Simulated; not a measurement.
## LiMg (P-6m2): heat capacity C_V against temperature, fitted and tested on a withheld row

System: LiMg (P-6m2), 1 Li and 1 Mg in the cell. Cell as run: a = 3.105, b = 3.105, c = 5.033 Å, angles 90.0, 90.0, 120.0°, 2 atoms. From the study “LiMg (P-6m2): phonons and vibrational spectra”.

Method: DFT PBEsol, scalar-relativistic, plane waves, PAW. Settings shared by all rows: cutoff 420 eV, 15×15×8 k-mesh, 3×3×2 q-mesh, Methfessel-Paxton occupations, smearing width 0.15 eV. The program's warnings: eigensolver not converged. The phonon runs are without spin polarisation, although the cell has an odd electron count. A phonon run warned that its eigensolver left some bands unconverged in a pass. These are harmonic frequencies at zero temperature: anharmonic shifts, linewidths and thermal expansion are left out.

Harmonic thermodynamic functions per atom, from the density of states. Interpolated from a 3×3×2 q mesh.

The table, with one value held back:

```
temperature (K)  heat capacity C_V (J/mol-atom/K)
              0                              0.00
             50                              4.67
            100                             13.27
            200                             20.71
            300                             22.90
            400                             23.76
            500                             24.17
            600                                 ?
            700                             24.54
            800                             24.64
            900                             24.70
           1000                             24.74
```

What heat capacity C_V should the row at temperature = 600 K hold? Fit a suitable law to the other rows.

**Law.** At high temperature the harmonic heat capacity approaches 3R as C_V = 3R (1 − Θ²/20T² + b/T⁴), a parabola in 1/T², with Θ the second-moment Debye temperature. Only rows above 0.85 × 3R are used. In symbols, C_V = c0 + c1 w + c2 w², w = 10⁴/T², with heat capacity C_V in J/mol-atom/K.

**Fit.** Least squares on 7 rows gives c0 = 24.938, c1 = -19.5778 and c2 = 11.1509.

```
temperature (K)         w  computed     fit  computed − fit
            300   0.11111     22.90  22.900           0.000
            400    0.0625     23.76  23.758           0.002
            500      0.04     24.17  24.173          -0.003
            700  0.020408     24.54  24.543          -0.003
            800  0.015625     24.64  24.635           0.005
            900  0.012346     24.70  24.698           0.002
           1000      0.01     24.74  24.743          -0.003
```

The intercept, 24.94, stands against 3R = 24.94 J/(mol K). From the linear term, Θ = √(−20 × 10⁴ c1 / c0) = 396 K.

**Prediction.** At temperature = 600 K, w = 0.027778, so the law predicts 24.403 J/mol-atom/K. The computed value is 24.40 J/mol-atom/K, within one unit of its last digit of the prediction. The row lies between fitted rows, so this is an interpolation. The miss is of the size of the rounding of the printed values.

Run time: 82 s on 4 threads of Arm Neoverse V2, shared host (DFPT phonons, PBEsol, LiMg, 2 atoms, k-mesh 15×15×8, cutoff 420 eV, q-mesh 3×3×2).

[Logs are printed without paths, hosts, clocks, repeated set-up lines and the standing remarks that a program may print on its own settings, such as how far it seeks lower states.]

[Hosts, paths, dates, database ids (printed as entryN), source tags and the programs' standing remarks are cut or masked in the printed files.]
